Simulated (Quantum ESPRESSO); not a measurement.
# KF (Carobbiite): heat capacity C_V against temperature, fitted and tested on a withheld row

System: KF (Carobbiite), 1 K and 1 F in the cell, space group Fm-3m. Cell as run: a = 3.647, b = 3.647, c = 3.647 Å, angles 60.0, 60.0, 60.0°, 2 atoms. From the study “KF (Carobbiite): from the cell to the phonon bands”.

Method: DFT LDA, scalar-relativistic, plane waves, PseudoDojo norm-conserving pseudopotentials (Quantum ESPRESSO 7.5). Settings shared by all rows: cutoff 84 Ry, 8×8×8 k-mesh, fixed occupations, 4×4×4 q-mesh, acoustic sum rule “simple”, DOS mesh 15×15×15. These are harmonic frequencies at zero temperature: anharmonic shifts and linewidths and thermal expansion are left out.

Harmonic thermodynamic functions per atom, summed over the density of states scaled to three modes an atom; melting is ignored.

Computed values, one withheld:

```csv
temperature (K),heat capacity C_V (J/mol-atom/K)
0,0.00
50,5.65
100,14.90
200,21.57
300,?
400,24.02
500,24.35
600,24.53
700,24.64
800,24.71
900,24.76
1000,24.79
```

Q: Fit the rows given and predict the heat capacity C_V at temperature = 300 K.

**Law.** At high temperature the harmonic heat capacity approaches 3R as C_V = 3R (1 − Θ²/20T² + b/T⁴), a parabola in 1/T², with Θ the second-moment Debye temperature. Only rows above 0.85 × 3R are used. In symbols, C_V = c0 + c1 w + c2 w², w = 10⁴/T², with heat capacity C_V in J/mol-atom/K.

**Fit.** Least squares on 8 rows gives c0 = 24.9455, c1 = -15.1977 and c2 = 6.7818.

```csv
temperature (K),w,computed,fit,computed − fit
200,0.25,21.57,21.570,0.000
400,0.0625,24.02,24.022,-0.002
500,0.04,24.35,24.348,0.002
600,0.027778,24.53,24.529,0.001
700,0.020408,24.64,24.638,0.002
800,0.015625,24.71,24.710,0.000
900,0.012346,24.76,24.759,0.001
1000,0.01,24.79,24.794,-0.004
```

The intercept, 24.95, stands against 3R = 24.94 J/(mol K). From the linear term, Θ = √(−20 × 10⁴ c1 / c0) = 349 K.

**Prediction.** At temperature = 300 K, w = 0.11111, so the law predicts 23.341 J/mol-atom/K. The computed value is 23.34 J/mol-atom/K, within one unit of its last digit of the prediction. The row lies between fitted rows, so this is an interpolation. The miss is of the size of the rounding of the printed values.

Wall times in the study that this comes from, which may hold more runs than are used here (LDA, KF, 2 atoms, k-mesh 8×8×8, cutoff 84 Ry), on shared hosts:

| program | run | q-mesh | hardware | wall time |
| --- | --- | --- | --- | --- |
| Quantum ESPRESSO's pw.x | SCF | – | 4 MPI ranks of Arm Neoverse V2 | 6.4 s |
| Quantum ESPRESSO's ph.x | phonons by linear response | 4×4×4 | 4 MPI ranks of Arm Neoverse V2 | 40 min |
| Quantum ESPRESSO's matdyn.x | phonon density of states | 4×4×4 | 1 thread of Arm Neoverse V2 | 2.8 s |

Each time is that of one step. Some steps read the files of earlier runs, which need not all be listed here.

[Host names and launcher messages were left out of these logs when they were recorded.]

[Logs are printed without paths, hosts, clocks, repeated set-up lines and the standing remarks that a program may print on its own settings, such as how far it seeks lower states.]

[Hosts, paths, dates, database ids (printed as entryN), source tags and the programs' standing remarks are cut or masked in the printed files.]
